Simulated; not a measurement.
## Na2WO4 (Fd-3m):H_i (−1), local modes and isotope shifts

Aim: the vibrational modes that H_i brings to Na2WO4 (Fd-3m) at charge −1. Model: a cell of 56 host atoms with 1 H put in, relaxed beforehand.

Main program and level: unnamed code; plane-wave PAW DFT, PBEsol; finite-displacement force constants among the atoms nearest to a defect, the others at rest; PAW set soft_1.

### Step 1. The starting structure

The cell holds 57 atoms: 16 Na, 8 W, 32 O and 1 H. Cell: a = 9.109 Å, b = 9.109 Å, c = 9.109 Å, α = 90.0°, β = 90.0°, γ = 90.0°. It derives from Na2WO4 (space group Fd-3m). Nearest the centre at fractional (0.322, 0.322, 0.322): H57 at 1.12 Å, O53 at 1.29 Å, Na9 at 1.89 Å, Na5 at 1.89 Å, Na1 at 1.90 Å, O41 at 2.97 Å, O45 at 2.97 Å, O49 at 2.97 Å. The cell carries charge −1.

The cell's shortest repeat is 9.1 Å.

### Step 2. Vibrational modes, charge −1

Forces under small displacements give the force constants. A mode that lives on the defect needs only the atoms around it, at up to six displacements each.

The 5 atoms nearest to the defect's light atom are displaced in turn, the others stay at rest.

phon.qm1/input.yaml reads:

```yaml
crystal:
  lattice:
    - [9.10882359, 0.0, 0.0]
    - [0.0, 9.10882359, 0.0]
    - [0.0, 0.0, 9.10882359]
  atoms:
    - { symbol: Na, position: [0.12792002288, 0.37474296184, 0.37489308256] }
    - { symbol: Na, position: [0.13008584639, 0.87811544381, 0.87826706276] }
    - { symbol: Na, position: [0.62459642734, 0.37261820202, 0.87826382855] }
    - { symbol: Na, position: [0.62459402196, 0.87811334247, 0.37277073295] }
    - { symbol: Na, position: [0.3746205524, 0.12806495092, 0.37486345681] }
    - { symbol: Na, position: [0.37249996569, 0.62469125233, 0.87823625494] }
    - { symbol: Na, position: [0.87796288559, 0.13022056649, 0.87826559025] }
    - { symbol: Na, position: [0.87801938273, 0.62472270509, 0.37276513225] }
    - { symbol: Na, position: [0.37462553428, 0.37471968962, 0.12820871533] }
    - { symbol: Na, position: [0.37250096946, 0.87808643281, 0.62483918483] }
    - { symbol: Na, position: [0.87801966285, 0.37261288551, 0.62487517219] }
    - { symbol: Na, position: [0.87796161764, 0.87811359913, 0.1303736634] }
    - { symbol: Na, position: [0.12796177493, 0.12809384141, 0.12824503027] }
    - { symbol: Na, position: [0.13010922193, 0.62471492535, 0.62486760561] }
    - { symbol: Na, position: [0.62458857112, 0.13024103428, 0.62484937936] }
    - { symbol: Na, position: [0.62459131052, 0.62470193361, 0.13039531873] }
    - { symbol: W, position: [0.251286812, 0.25140950691, 0.75153812106] }
    - { symbol: W, position: [0.25128652772, 0.75139097832, 0.25156269992] }
    - { symbol: W, position: [0.75128415298, 0.2514032189, 0.25155679826] }
    - { symbol: W, position: [0.75129697399, 0.75143612306, 0.75158000409] }
    - { symbol: W, position: [-0.01203027208, -0.0119222543, 0.5148806356] }
    - { symbol: W, position: [-0.01202620598, 0.51472869564, -0.01176819989] }
    - { symbol: W, position: [0.5145600339, -0.01192518669, -0.01177644425] }
    - { symbol: W, position: [0.51467168321, 0.51472106119, 0.51487280187] }
    - { symbol: O, position: [0.36464843551, 0.1380454812, 0.63868769479] }
    - { symbol: O, position: [0.36464778828, 0.6385421801, 0.13819645995] }
    - { symbol: O, position: [0.86415161051, 0.13804831166, 0.13820373795] }
    - { symbol: O, position: [0.86454811639, 0.63820434819, 0.6383506156] }
    - { symbol: O, position: [0.13793485383, 0.36478999697, 0.63869175976] }
    - { symbol: O, position: [0.13790931853, 0.86423053632, 0.13820743455] }
    - { symbol: O, position: [0.63844199198, 0.36475432091, 0.13817351715] }
    - { symbol: O, position: [0.63805436083, 0.86466885339, 0.63833909988] }
    - { symbol: O, position: [0.13791011999, 0.13805481981, 0.86437856268] }
    - { symbol: O, position: [0.1379347838, 0.63854423086, 0.36494327346] }
    - { symbol: O, position: [0.63843714152, 0.13802339773, 0.36490656959] }
    - { symbol: O, position: [0.63805802195, 0.63819464216, 0.86481547611] }
    - { symbol: O, position: [0.36465434565, 0.36476106073, 0.86439295981] }
    - { symbol: O, position: [0.36465382038, 0.86424897117, 0.36491162412] }
    - { symbol: O, position: [0.86409924754, 0.36478402925, 0.36493788507] }
    - { symbol: O, position: [0.86452602899, 0.86467937163, 0.86482420824] }
    - { symbol: O, position: [0.40355668509, 0.09900883608, 0.09915227941] }
    - { symbol: O, position: [0.39277590569, 0.62410101346, 0.62425169011] }
    - { symbol: O, position: [0.87855552263, 0.10990550385, 0.62429428438] }
    - { symbol: O, position: [0.87856032195, 0.62414207346, 0.11006059156] }
    - { symbol: O, position: [0.09892509093, 0.4037599268, 0.09917467453] }
    - { symbol: O, position: [0.10979373954, 0.87866363173, 0.62429925164] }
    - { symbol: O, position: [0.62409017779, 0.3929415236, 0.62433276565] }
    - { symbol: O, position: [0.6239804863, 0.87867555597, 0.11005712371] }
    - { symbol: O, position: [0.09891942146, 0.09902099206, 0.40390986549] }
    - { symbol: O, position: [0.10979776944, 0.62414746733, 0.87881695385] }
    - { symbol: O, position: [0.62398256799, 0.10990522462, 0.87882239872] }
    - { symbol: O, position: [0.62408961781, 0.62418026953, 0.3930916234] }
    - { symbol: O, position: [0.40382051702, 0.4037156289, 0.40386950947] }
    - { symbol: O, position: [0.39277255992, 0.87863838071, 0.87878735053] }
    - { symbol: O, position: [0.87855407179, 0.39291451999, 0.87881341721] }
    - { symbol: O, position: [0.87854810535, 0.87865814796, 0.39306969039] }
    - { symbol: H, position: [0.2512913854, 0.25145363743, 0.25159028957] }
  host:
    repeats: [1, 1, 1]
    atoms:
      - { symbol: Na, position: [0.125, 0.375, 0.375] }
      - { symbol: Na, position: [0.125, 0.875, 0.875] }
      # ... 54 more atoms of the perfect host
total_charge: -1
basis:
  ecutwfc: 420
  xc_grid: 2
hamiltonian:
  xc: pbesol
  pseudopotentials: { kind: paw, paw: { folder: soft_1 }, xc_functional: pbe }
kpoints:
  mp_grid: { grid: [1, 1, 1] }
scf:
  occupations: { method: fermi_dirac, width: 0.01 }
  max_iter: 60
output: {}
checkpoint:
  read: "../qm1.relax_smeared.run"
  write: "../phon.qm1.run"
  compress: false
  write_wavefunctions: false
  write_every: 100000
phonons:
  supercell: [1, 1, 1]
  displaced_sites: [0, 4, 8, 12, 56]
```

Launch:

```console
> dft run input.yaml --threads 4 --pin off --max-ram 7536MiB --backend cpu --events-out ev --progress --plain --runs-dir out
```

Numbers of over 12 decimals in the logs are rounded to 6 here.

The program printed:

```text
[... repeated set-up lines and file paths are left out, and long positions are rounded to six places ...]
Warning: the atoms were moved onto the symmetric positions of the space group found under crystal.symmetry.tolerance 1.0e-5 (fractional; [...]
Warning: checkpoint.read: the run can stay near the saved state's solution: 50 site(s) moved relative to the saved geometry (max |Δs| = 6.739e-6 fractional); [...]
Engine: dft, aarch64-unknown-linux-gnu
Pseudopotentials: kind: paw
Pseudopotential: Na, paw, valence charge 9, recommended cutoff 420 eV (normal), soft_1/Na.paw
Pseudopotential: W, paw, valence charge 14, recommended cutoff 420 eV (normal), soft_1/W.paw
Pseudopotential: O, paw, valence charge 6, recommended cutoff 420 eV (normal), soft_1/O.paw
Pseudopotential: H, paw, valence charge 1, recommended cutoff 420 eV (normal), soft_1/H.paw
Functional definition: PBEsol
  exchange = pbesol_x
  correlation = pbesol_c
Crystal: 57 atoms, lattice volume = 755.765 Å³
Basis set: ecut = 420 eV, 14771 PW (Γ), exchange–correlation on 128×128×128 points (8 copies of the dense FFT grid, shifted against one another)
Bands: 282, of which v1, the nominal top of the filled ones, is band 225 counted from 1 (224 counted from 0)
Symmetry: 2 space group operations
k-points: 1
Non-local potential: Na, projectors of the file, l = 0: 3, l = 1: 2, l = 2: 1
Non-local potential: W, projectors of the file, l = 0: 3, l = 1: 2, l = 2: 2, l = 3: 1
Non-local potential: O, projectors of the file, l = 0: 2, l = 1: 2, l = 2: 1
Non-local potential: H, projectors of the file, l = 0: 2, l = 1: 1
PAW form: soft (Blöchl's): semilocal exchange-correlation on the pseudo side does not see the compensation charge
PAW frozen core: Na, regenerated for the run's functional, and the local potential with it (the file was generated under x = pbe(κ = 0.804, μ = 0.219515), c = pbe(β = 0.066725))
PAW frozen core: W, regenerated for the run's functional, and the local potential with it (the file was generated under x = pbe(κ = 0.804, μ = 0.219515), c = pbe(β = 0.066725))
PAW frozen core: O, regenerated for the run's functional, and the local potential with it (the file was generated under x = pbe(κ = 0.804, μ = 0.219515), c = pbe(β = 0.066725))
PAW one-centre angular grid: Na, 110 points (default); XC on 64 Gauss nodes
PAW one-centre angular grid: W, 590 points (default); XC on 64 Gauss nodes
PAW one-centre angular grid: O, 110 points (default); XC on 64 Gauss nodes
PAW one-centre angular grid: H, 110 points (default); XC on 64 Gauss nodes
Initial density: read from a saved state, or passed on in memory by an earlier SCF of this step, an earlier step, the calling program or the single point that the run made first, carried with its atoms to this geometry
Initial wavefunctions: pseudopotential atomic-orbital guess
Functional: x = pbesol(κ = 0.804, μ = 0.123457), c = pbesol(β = 0.046)
iter 1 solved again at ethr=8.86e-8 eV; its pass at ethr=3.10e-3 eV (dr2=3.99e-4 eV) is discarded
SCF iter   1: F=—  HF=-123667.054219 eV  |F-HF|=—  |Δ(HF+E_count)|=         —  Δρ=1.92e-5  dr2=1.62e-6  ethr=8.86e-8  ⟨swp⟩=4.0  Hψ=1898  notcnv=0
preconditioner: auto → Resta (q_TF=auto, 2.502 Å⁻¹)  ε∞=3.4  [insulator: Δε(μ)=2.211 eV  Ē_g=16.315 eV  σ=0.010 eV  W_gap=1.00  n_scr=202 (ndim 8)  ℏωp=25.4 eV  f_vac=0.040  D(μ)=0.00/eV (n_scr^D=0)  ε∞_Penn≈3.4]
SCF iter   2: F=—  HF=-123667.057698 eV  |F-HF|=—  |Δ(HF+E_count)|=   3.48e-3  Δρ=1.19e-5  dr2=6.86e-7  ethr=3.59e-10  ⟨swp⟩=3.0  Hψ=732  notcnv=0
SCF iter   3: F=—  HF=-123667.057698 eV  |F-HF|=—  |Δ(HF+E_count)|=   3.42e-9  Δρ=5.93e-6  dr2=1.74e-7  ethr=1.52e-10  ⟨swp⟩=2.0  Hψ=329  notcnv=0
SCF iter   4: F=—  HF=-123667.057698 eV  |F-HF|=—  |Δ(HF+E_count)|=   3.45e-8  Δρ=4.40e-6  dr2=9.62e-8  ethr=3.87e-11  ⟨swp⟩=1.0  Hψ=282  notcnv=0
[...]
SCF 7 converged in 13 iterations: F = -123667.057687 eV  dr2 = 6.28e-13
[...]
SCF 8 converged in 10 iterations: F = -123667.057687 eV  dr2 = 5.46e-12
[...]
SCF 9 converged in 13 iterations: F = -123667.057688 eV  dr2 = 9.75e-13
[...]
SCF 10 converged in 10 iterations: F = -123667.057681 eV  dr2 = 3.10e-12
[...]
SCF 11 converged in 13 iterations: F = -123667.057683 eV  dr2 = 6.95e-13
[...]
SCF 12 converged in 10 iterations: F = -123667.057681 eV  dr2 = 3.17e-12
[...]
SCF 13 converged in 13 iterations: F = -123667.057682 eV  dr2 = 7.83e-13
[...]
SCF 14 converged in 10 iterations: F = -123667.057687 eV  dr2 = 4.59e-12
[...]
SCF 15 converged in 13 iterations: F = -123667.057688 eV  dr2 = 1.00e-12
[...]
SCF 16 converged in 10 iterations: F = -123667.057688 eV  dr2 = 5.36e-12
[...]
SCF 17 converged in 13 iterations: F = -123667.057688 eV  dr2 = 8.82e-13
[...]
SCF 18 converged in 10 iterations: F = -123667.057688 eV  dr2 = 4.61e-12
[...]
SCF 19 converged in 13 iterations: F = -123667.057687 eV  dr2 = 7.28e-13
SCF converged after 9 iterations
Free energy (F): -123667.057698 eV
Harris-Foulkes:  -123667.057698 eV  (|F-HF|=1.46e-11)
Internal energy: -123667.057698 eV  (E = F + TS)
E sigma→0 (E₀):  -123667.057698 eV
Fermi energy:    8.202974 eV
--- Per-component energies (eV) ---
  E_band       = -5834.027349
  E_kinetic    = 10561.398258
  E_local      = -42215.299578  (includes V_loc(G=0)·N_el)
  E_nonlocal   = 5977.925225
  E_hartree    = 14802.203133
  E_xc         = -4974.561320
  E_vxc        = -5505.158041  (∫ρ·V_xc dr)
  E_paw        = -77165.039285  (= ΣΔE_a)
  E_vpaw       = -4257.325596  (= ΣTr[D̂ρ^β])
  E_aug_tail   = 0.025941  (compensation charges beyond the density's cutoff)
  E_ewald      = -30657.489250
  E_core_change = 3.779176  (= ΣΔE_core)
  E_smearing   = -0.000000  (= −TS)
  E_closure    = 0.000000  (closes the sum)
  E_deformation_potential = -14.175261  (in the stress; not in F)
  Σ components = -123667.057698   (vs F -123667.057698, Δ=0.00e0)
--- Forces (eV/Å), atoms counted from 1 ---
  atom   1  Na     0.00055912    -0.00002772    -0.00002772
  atom   2  Na     0.00011040    -0.00015082    -0.00015082
  [... 2 atoms left out ...]
  atom   5  Na    -0.00010390     0.00008926     0.00014576
  [... 3 atoms left out ...]
  atom   9  Na    -0.00010390     0.00014576     0.00008926
  [... 3 atoms left out ...]
  atom  13  Na     0.00021784    -0.00017899    -0.00017899
  [... 10 atoms left out ...]
  atom  24  W     -0.00100359     0.00012848     0.00012848
  [... 16 atoms left out ...]
  atom  41  O      0.00073114     0.00006111     0.00006111
  [... 3 atoms left out ...]
  atom  45  O     -0.00027384     0.00030199    -0.00000730
  [... 3 atoms left out ...]
  atom  49  O     -0.00027384    -0.00000730     0.00030199
  [... 3 atoms left out ...]
  atom  53  O     -0.00047642     0.00080472     0.00080472
  [... 3 atoms left out ...]
  atom  57  H     -0.00037916    -0.00019205    -0.00019205
  max |Σ_I F_I| component: 8.00e-5 eV/Å
--- Band table (eV) ---
  k-point 0: bands = ["-68.7558", "-68.7554", "-68.7554", "-68.6370", [... 274 left out ...] "14.3298", "14.3789", "14.3791", "14.3791"]
--- Phonons: 18 displaced members + reference (amplitude 0.0025 Å, Σ member SCF iterations 207) ---
  symmetry images taken by strict's conditions (phonons.symmetry_images: auto; settled by no image being taken that strict refuses)
  force constants formed among 5 of 57 sites (Na 0, Na 4, Na 8, Na 12, H 56); the other 52 at rest. The modes move the named sites alone.
  the frequencies, the zero-point energy and the sums are of the block with the acoustic sum rule laid on its rows. Row sums over every site: 1.4e-3 eV/Å² at the most
  transpose residual: 1.8e-5 eV/Å²
  largest component of a force at the reference: 5.6e-4 eV/Å on a named site, 1.0e-3 eV/Å on a site at rest
  frequencies among the named sites at Γ of the cell (cm⁻¹): 127.96 127.97 127.97 157.54 157.55 157.57 167.41 167.42 198.00 198.02 198.03 287.40 1198.72 1199.19 1199.46
  unstable modes among the named sites: 0
  frequencies as built, with no sum rule (cm⁻¹): 127.92 127.93 128.00 157.53 157.53 157.56 167.40 167.41 197.97 198.03 198.03 287.39 1198.72 1199.17 1199.44
  zero-point energy: 0.351509 eV/cell   skipped modes (ω ≤ 0): 0
  not written: the harmonic force-constant file, the file of eigenvectors (these modes' are written with the force constants), the density of states and the dispersion, which are of every site
```

Wall time 98 s (4 threads of Arm Neoverse V2, shared host); peak memory 0.99 GiB.

In the SCF lines HF is the Harris–Foulkes energy and dr2 the Hartree energy of the density residual, in eV; the loop may stop once dr2 is under the threshold and the program's other checks hold. Hψ counts applications of the Hamiltonian.

Frequencies (cm⁻¹): 128, 128, 128, 158, 158, 158, 167, 167, 198, 198, 198, 287, 1199, 1199, 1199.

The highest modes, neighbours within 0.3 cm⁻¹ together, with the atoms that hold the largest share of the mass-weighted motion:

| mode (cm⁻¹) | modes | mostly on | share |
| --- | --- | --- | --- |
| 1199 | 2 | H57 | 0.98 |
| 1199 | 1 | H57 | 0.98 |
| 287 | 1 | 4 Na atoms | 1.00 |
| 198 | 3 | 4 Na atoms | 0.98 |
| 167 | 2 | 4 Na atoms | 1.00 |
| 158 | 3 | 4 Na atoms | 1.00 |

Displacements in the mode at 1199 cm⁻¹ (one member of the set), the longest set to 1:

| atom | x | y | z |
| --- | --- | --- | --- |
| H57 | 0.84 | -0.38 | -0.38 |
| Na1 | -0.01 | 0.01 | 0.01 |

The same force constants with one atom's mass changed (harmonic; one of equivalent atoms and modes; a selection: the three modes with most weight on each atom were tried, and rows pass where the shift fits the atom's share). 0.113 u is the muon, whose zero-point motion makes the harmonic value poor.

| atom | mass (u) | new mass (u) | mode (cm⁻¹) | with the new mass (cm⁻¹) | old over new |
| --- | --- | --- | --- | --- | --- |
| H57 | 1.008 | 0.113 | 1200 | 3542 | 0.339 |
| H57 | 1.008 | 0.113 | 1199 | 3541 | 0.339 |
| H57 | 1.008 | 2.014 | 1200 | 858 | 1.398 |
| H57 | 1.008 | 3.016 | 1200 | 709 | 1.692 |

### Step 3. Results

- atoms displaced: 5
- highest modes: 1199 (2 modes), 1199, 287, 198 (3 modes) cm⁻¹
- highest mode lies on: H57, share 0.98

In words: The highest mode among the displaced atoms lies at 1199 cm⁻¹, with a share of 0.98 on H57. More than 3 % above the host's highest zone-centre mode (925 cm⁻¹, from a linear-response run of the host's unit cell, which may be at another functional or a lower cutoff, so it is good to some per cent) lie 1199 cm⁻¹ (2 modes, H57), 1199 cm⁻¹ (H57). A mode above the host's spectrum can't spread into the crystal, and holding atoms can only lower the highest mode, so that one is local unless the host has higher modes off the zone centre. In the relaxed cell the nearest neighbours of H57 are Na1 at 1.95 Å, Na9 at 1.95 Å and Na5 at 1.95 Å. Whether the electrons beyond those of H⁺ bind to the hydrogen or fill the cell's lowest conduction state wasn't tested here; in the second case these are the modes of H⁺ beside free electrons. Deuterium moves the 1200 cm⁻¹ mode to 858 cm⁻¹, a ratio of 1.398 against √2 = 1.414 for a hydrogen on a fixed wall. The deuterium mode falls into the host's spectrum, where it can mix. Limits: harmonic modes at zero temperature, the far atoms held, one cell of 57 atoms sampled at the zone centre, and PBEsol's own bond lengths, which move frequencies by a few per cent.

[Logs are printed without paths, hosts, clocks, repeated set-up lines and the standing remarks that a program may print on its own settings, such as how far it seeks lower states.]

[Hosts, paths, dates, database ids (printed as entryN), source tags and the programs' standing remarks are cut or masked in the printed files.]

[For some hosts the program warned that the k-mesh of the response run may be too coarse for force constants and the static dielectric constant; such warnings are not shown here.]
